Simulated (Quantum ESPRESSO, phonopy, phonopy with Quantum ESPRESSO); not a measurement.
# GaAs (F-43m): phonons against volume, part 2 of 2

Which modes of GaAs drive its thermal expansion?

Experimental results on record:
- volume expansion coefficient 16.2 1e-6/K, heat capacity C_P per formula unit 46.8 J/mol/K and bulk modulus 74.8 GPa near room temperature (given in “High-Throughput Prediction of Finite-Temperature Properties using the Quasi-Harmonic Approximation”, 2016, arXiv:1603.06924)

Quantum ESPRESSO 7.5; DFT LDA, scalar-relativistic, plane waves, PseudoDojo norm-conserving pseudopotentials.

So far. Step 13 (Phonons, k-mesh 6×6×6, supercell k mesh 3×3×3): The time given is that of the 2 pw.x runs on displaced cells behind this step, not all of which are shown.

## (14) Self-consistent run, V/V0 1.03

This step: DFT LDA, scalar-relativistic, plane waves, PseudoDojo norm-conserving pseudopotentials (Quantum ESPRESSO 7.5).

System of this step: GaAs. The structure is cubic, space group F-43m (No. 216). The conventional cell has a = 5.655 Å, b = 5.655 Å, c = 5.655 Å, α = 90.00°, β = 90.00°, γ = 90.00°. Ga has 4 As at 2.45 Å nearest. Nearest to As lie 4 Ga at 2.45 Å. Farther neighbours are not listed.

The input, scf.in:

```
&CONTROL
  calculation = 'scf'
  prefix      = 'x'
  outdir      = './tmp'
  pseudo_dir  = './pseudo'
  tprnfor     = .true.
  tstress     = .true.
/
&SYSTEM
  ibrav       = 0
  nat         = 2
  ntyp        = 2
  ecutwfc     = 80.0
  occupations = 'smearing'
  smearing    = 'gaussian'
  degauss     = 0.002
/
&ELECTRONS
  conv_thr         = 1.0d-12
  mixing_beta      = 0.7
  electron_maxstep = 100
/
ATOMIC_SPECIES
 Ga     69.7230  Ga.upf
 As     74.9216  As.upf
CELL_PARAMETERS angstrom
     0.000000000    2.827710819    2.827710819
     2.827710819    0.000000000    2.827710819
     2.827710819    2.827710819    0.000000000
ATOMIC_POSITIONS crystal
 Ga     0.000000000   0.000000000   0.000000000
 As     0.250000000   0.250000000   0.250000000
K_POINTS automatic
 12 12 12 0 0 0
```

On the command line:

```console
OMP_NUM_THREADS=1 mpirun -n 8 pw.x -nk 8 -in scf.in > scf.out
```

Run time: 13 s. Hardware: 8 MPI ranks of Arm Neoverse V1, shared host.

The run ends at a pressure of -2.15 GPa.

## (15) A displaced supercell, k-mesh 6×6×6

System of this step: GaAs. It takes space group Cm (No. 8, monoclinic). Conventional cell: a = 13.853 Å, b = 7.998 Å, c = 7.998 Å, α = 90.00°, β = 125.26°, γ = 90.00°. Nearest to Ga lie 4 As at 2.43 to 2.47 Å. Nearest to Ga lie 4 As at 2.45 Å. Ga has 4 As at 2.45 Å nearest. Farther neighbours are not listed.

The input, disp-00001.in:

```
&CONTROL
  calculation = 'scf'
  prefix      = 'x'
  outdir      = './tmp'
  pseudo_dir  = './pseudo'
  tprnfor     = .true.
  disk_io     = 'none'
/
&SYSTEM
  ibrav       = 0
  nat         = 16
  ntyp        = 2
  ecutwfc     = 80.0
  occupations = 'smearing'
  smearing    = 'gaussian'
  degauss     = 0.002
/
&ELECTRONS
  conv_thr         = 1.0d-11
  mixing_beta      = 0.7
  electron_maxstep = 100
/
ATOMIC_SPECIES
 Ga     69.7230  Ga.upf
 As     74.9216  As.upf
CELL_PARAMETERS angstrom
     0.000000000    5.655421639    5.655421639
     5.655421639    0.000000000    5.655421639
     5.655421639    5.655421639    0.000000000
ATOMIC_POSITIONS crystal
 Ga     0.002500633   0.000000000   0.000000000
 Ga     0.500000000   0.000000000   0.000000000
 Ga     0.000000000   0.500000000   0.000000000
 Ga     0.500000000   0.500000000   0.000000000
 Ga     0.000000000   0.000000000   0.500000000
 Ga     0.500000000   0.000000000   0.500000000
 Ga     0.000000000   0.500000000   0.500000000
 Ga     0.500000000   0.500000000   0.500000000
 As     0.125000000   0.125000000   0.125000000
 As     0.625000000   0.125000000   0.125000000
 As     0.125000000   0.625000000   0.125000000
 As     0.625000000   0.625000000   0.125000000
 As     0.125000000   0.125000000   0.625000000
 As     0.625000000   0.125000000   0.625000000
 As     0.125000000   0.625000000   0.625000000
 As     0.625000000   0.625000000   0.625000000
K_POINTS automatic
 6 6 6 0 0 0
```

On the command line:

```console
OMP_NUM_THREADS=1 mpirun -n 4 pw.x -nk 4 -in disp-00001.in > disp-00001.out
```

Elapsed: 26 min, on 4 MPI ranks.

Residual by cycle:

cycle, log10 residual and a bar from the least value:
```
        1       -0.4 ##############################
        2       -1.2 #########################
        3       -2.5 ################
        4       -4.1 #####
        5       -4.9
```

The run was cut off at its time limit.

After 5 cycles the residual stands at 1.3e-5.

## (16) Ground state at this cell, V/V0 0.97

System of this step: GaAs. The structure is cubic, space group F-43m (No. 216). The conventional cell has a = 5.543 Å, b = 5.543 Å, c = 5.543 Å, α = 90.00°, β = 90.00°, γ = 90.00°. Nearest to Ga lie 4 As at 2.40 Å. Nearest to As lie 4 Ga at 2.40 Å. Farther neighbours are not listed.

The cell differs from the one that the last finished run ended in (a 3.999 → 3.920 Å, b 3.999 → 3.920 Å, c 3.999 → 3.920 Å).

Changes to scf.in since step 14:

```diff
@@ -26,5 +26,5 @@
 CELL_PARAMETERS angstrom
-     0.000000000    2.827710819    2.827710819
-     2.827710819    0.000000000    2.827710819
-     2.827710819    2.827710819    0.000000000
+     0.000000000    2.771701754    2.771701754
+     2.771701754    0.000000000    2.771701754
+     2.771701754    2.771701754    0.000000000
 ATOMIC_POSITIONS crystal
```

On the command line:

```console
OMP_NUM_THREADS=1 mpirun -n 8 pw.x -nk 8 -in scf.in > scf.out
```

It took 13 s on 8 MPI ranks; 1.8 min of CPU time.

The run ends at a pressure of 2.34 GPa.

## (17) A displaced supercell, k-mesh 3×3×3 (run 2)

System of this step: GaAs. The structure is monoclinic, space group Cm (No. 8). Conventional cell: a = 13.579 Å, b = 7.840 Å, c = 7.840 Å, α = 90.00°, β = 125.26°, γ = 90.00°. Nearest to Ga lie 4 As at 2.38 to 2.42 Å. Nearest to Ga lie 4 As at 2.40 Å. Ga has 4 As at 2.40 Å nearest. Nearest to Ga lie 4 As at 2.40 Å. Farther neighbours are not listed.

Changes to disp-00001.in since step 15:

```diff
@@ -26,7 +26,7 @@
 CELL_PARAMETERS angstrom
-     0.000000000    5.655421639    5.655421639
-     5.655421639    0.000000000    5.655421639
-     5.655421639    5.655421639    0.000000000
+     0.000000000    5.543403509    5.543403509
+     5.543403509    0.000000000    5.543403509
+     5.543403509    5.543403509    0.000000000
 ATOMIC_POSITIONS crystal
- Ga     0.002500633   0.000000000   0.000000000
+ Ga     0.002551165   0.000000000   0.000000000
  Ga     0.500000000   0.000000000   0.000000000
@@ -47,2 +47,2 @@
 K_POINTS automatic
- 6 6 6 0 0 0
+ 3 3 3 0 0 0
```

On the command line:

```console
OMP_NUM_THREADS=1 mpirun -n 4 pw.x -nk 4 -in disp-00001.in > disp-00001.out
```

Elapsed: 8.7 min, on 4 MPI ranks; 35 min of CPU time.

## (18) Lattice dynamics at this volume, k-mesh 6×6×6, supercell k mesh 3×3×3

This step: DFT LDA, scalar-relativistic, plane waves, PseudoDojo norm-conserving pseudopotentials (phonopy with Quantum ESPRESSO 4.10.0 / 7.5).

It took 8.9 min on 8 threads; 71 min of CPU time.

Phonopy, no LO-TO term. The phonon branches at the labelled points (cm⁻¹):

```
    point  branch 1  branch 2  branch 3  branch 4  branch 5  branch 6
        Γ         0         0         0       280       280       280
  halfway        52        52       140       274       274       276
        X        72        72       229       245       266       266
  halfway        71        90       225       237       267       271
        U        68       118       213       230       268       277
jump to K        68       118       213       230       268       277
  halfway        42        78       142       269       276       278
        Γ         0         0         0       280       280       280
  halfway        39        39       130       275       277       277
        L        56        56       210       249       274       274
  halfway        66       106       202       239       272       278
        W        94       113       217       218       271       277
  halfway        83        93       223       231       269       273
        X        72        72       229       245       266       266
```

No mode is imaginary beyond numerical noise along the path. The highest zone-centre mode (no LO–TO term) moved by +3.9 % for a volume change of -3.0 %.

The time given is that of the 2 pw.x runs on displaced cells behind this step, not all of which are shown.

## (19) Ground state at this cell, V/V0 1.05

This step: DFT LDA, scalar-relativistic, plane waves, PseudoDojo norm-conserving pseudopotentials (Quantum ESPRESSO 7.5).

System of this step: GaAs. The structure is cubic, space group F-43m (No. 216). The conventional cell has a = 5.692 Å, b = 5.692 Å, c = 5.692 Å, α = 90.00°, β = 90.00°, γ = 90.00°. Nearest to Ga lie 4 As at 2.46 Å. Nearest to As lie 4 Ga at 2.46 Å. Farther neighbours are not listed.

Changes to scf.in since step 16:

```diff
@@ -26,5 +26,5 @@
 CELL_PARAMETERS angstrom
-     0.000000000    2.771701754    2.771701754
-     2.771701754    0.000000000    2.771701754
-     2.771701754    2.771701754    0.000000000
+     0.000000000    2.845895955    2.845895955
+     2.845895955    0.000000000    2.845895955
+     2.845895955    2.845895955    0.000000000
 ATOMIC_POSITIONS crystal
```

On the command line:

```console
OMP_NUM_THREADS=1 mpirun -n 8 pw.x -nk 8 -in scf.in > scf.out
```

Run time: 13 s. Hardware: 8 MPI ranks; 1.7 min of CPU time.

The run ends at a pressure of -3.34 GPa.

## (20) A displaced supercell, k-mesh 6×6×6 (run 2)

System of this step: GaAs. The structure is monoclinic, space group Cm (No. 8). Conventional cell: a = 13.942 Å, b = 8.049 Å, c = 8.049 Å, α = 90.00°, β = 125.26°, γ = 90.00°. Nearest to Ga lie 4 As at 2.45 to 2.48 Å. Nearest to Ga lie 4 As at 2.46 Å. Ga has 4 As at 2.46 Å nearest. Ga has 4 As at 2.46 Å nearest. Farther neighbours are not listed.

Changes to disp-00001.in since step 17:

```diff
@@ -26,7 +26,7 @@
 CELL_PARAMETERS angstrom
-     0.000000000    5.543403509    5.543403509
-     5.543403509    0.000000000    5.543403509
-     5.543403509    5.543403509    0.000000000
+     0.000000000    5.691791909    5.691791909
+     5.691791909    0.000000000    5.691791909
+     5.691791909    5.691791909    0.000000000
 ATOMIC_POSITIONS crystal
- Ga     0.002551165   0.000000000   0.000000000
+ Ga     0.002484654   0.000000000   0.000000000
  Ga     0.500000000   0.000000000   0.000000000
@@ -47,2 +47,2 @@
 K_POINTS automatic
- 3 3 3 0 0 0
+ 6 6 6 0 0 0
```

On the command line:

```console
OMP_NUM_THREADS=1 mpirun -n 4 pw.x -nk 4 -in disp-00001.in > disp-00001.out
```

Wall time 30 min (4 MPI ranks).

Residual by cycle:

cycle, log10 residual and a bar from the least value:
```
        1       -0.4 ##############################
        2       -1.2 #########################
        3       -2.5 #################
        4       -4.1 #######
        5       -4.8 ###
        6       -5.3
```

The run was cut off at its time limit.

After 6 cycles the residual stands at 4.9e-6.

## (21) How the modes move with volume

This step: DFT LDA, scalar-relativistic, plane waves, PseudoDojo norm-conserving pseudopotentials (phonopy 4.10.0).

This step gave:

```
share of modes with a negative Grüneisen parameter : 0.333
```

Mean Grüneisen, by row:

```csv
T (K),heat-capacity-weighted mean,root mean square
50,-0.619,1.154
100,0.127,1.194
200,0.454,1.236
300,0.52,1.245
500,0.553,1.25
800,0.565,1.252
```

Mean mode Grueneisen parameter against wavenumber:

| wavenumber (cm⁻¹) | mean mode Grueneisen parameter |
| --- | --- |
| 4 | - |
| 14 | -1.56 |
| 22 | -1.36 |
| 32 | -1.25 |
| 40 | -1.3 |
| 50 | -1.34 |
| 58 | -1.37 |
| 68 | -1.15 |
| 76 | -0.93 |
| 86 | -0.449 |
| 94 | -0.257 |
| 103 | -0.178 |
| 112 | -0.0146 |
| 121 | -0.0709 |
| 130 | 0.888 |
| 139 | 1.03 |
| 148 | 1.03 |
| 157 | 1.03 |
| 166 | 0.997 |
| 175 | 1.02 |
| 184 | 1.01 |
| 193 | 0.975 |
| 202 | 1.01 |
| 211 | 1.16 |
| 220 | 1.31 |
| 229 | 1.37 |
| 238 | 1.36 |
| 247 | 1.31 |
| 256 | 1.48 |
| 265 | 1.42 |

Volume series, by row:

```
 V/V0  V (Å³/atom)  pressure (GPa)  E - E0 (meV/atom)  gap (eV)  zero-point energy (meV/atom)  lowest on the path (cm⁻¹)  highest at Gamma without the LO-TO term (cm⁻¹)
 0.97        21.29           2.339               5.14     0.731                         34.94                          0                                           280.1
0.985        21.62           1.071              1.318     0.612                         34.38                          0                                             275
    1        21.95          -0.095                  0     0.496                         33.86                          0                                           269.6
1.015        22.28          -1.165              0.982     0.384                         33.32                          0                                           264.7
```

Optical frequency at Gamma without the LO-TO term, mode 4 against V/V0:

```
  V/V0  optical frequency at Gamma without the LO-TO term, mode 4 (cm⁻¹)
0.9700                                                               280
0.9850                                                               275
1.0000                                                               270
1.0150                                                               265
```

Grüneisen at points, by row:

```
point  branch  frequency (cm⁻¹)  mode Grüneisen parameter
    Γ       4             269.5                      1.27
    X       1              75.5                     -1.35
    X       3             221.2                      1.17
    X       4             236.4                      1.12
    X       5             253.9                       1.6
    U       1              71.1                     -1.49
    U       2             119.4                     -0.26
    U       3             205.8                      1.11
    U       4               221                      1.34
    U       5             256.2                      1.55
    U       6             264.8                      1.55
    K       1              71.1                     -1.49
    K       2             119.4                     -0.26
    K       3             205.8                      1.11
    K       4               221                      1.34
    K       5             256.2                      1.55
    K       6             264.8                      1.55
    L       1              59.2                     -1.71
    L       3             206.1                      0.64
    L       4             237.2                      1.66
    L       5             262.2                      1.43
    W       1              95.2                     -0.43
    W       2             114.6                     -0.48
    W       3             209.7                      1.15
    W       4               210                       1.3
    W       5             258.4                      1.59
    W       6             264.2                      1.54
```

## (22) Results

```json
{
 "mean mode Grüneisen parameter at 300 K": "0.52"
}
```

In words: Too few volumes were finished for a free-energy fit, so no expansion is given. The heat-capacity-weighted Grüneisen parameter goes from -0.619 at 50 K to 0.565 at 800 K; 33 % of the modes stiffen on expansion. Weighting γ by the density of states and each mode's heat capacity at 300 K, the lowest third of the frequency range (cuts at 90 and 180 cm⁻¹) pulls the cell inward, while the rest pushes it outward. Among the labelled points γ is largest for branch 4 at L (237 cm⁻¹, 1.7) and most negative for branch 1 at L (59.2 cm⁻¹, -1.7). The supercell is small: only its own wavevectors are exact, and branches between them are interpolated and can be misplaced.

[Logs are printed without paths, hosts, clocks, repeated set-up lines and the standing remarks that a program may print on its own settings, such as how far it seeks lower states.]

[Hosts, paths, dates, database ids (printed as entryN), source tags and the programs' standing remarks are cut or masked in the printed files.]

[A step with changed settings may run another functional than the one named; its input shows which.]

[Pressures of single members of a volume series are the stress at the run's cutoff; with an incomplete basis they can lie off −dE/dV of the same runs, and they are not shown converged.]
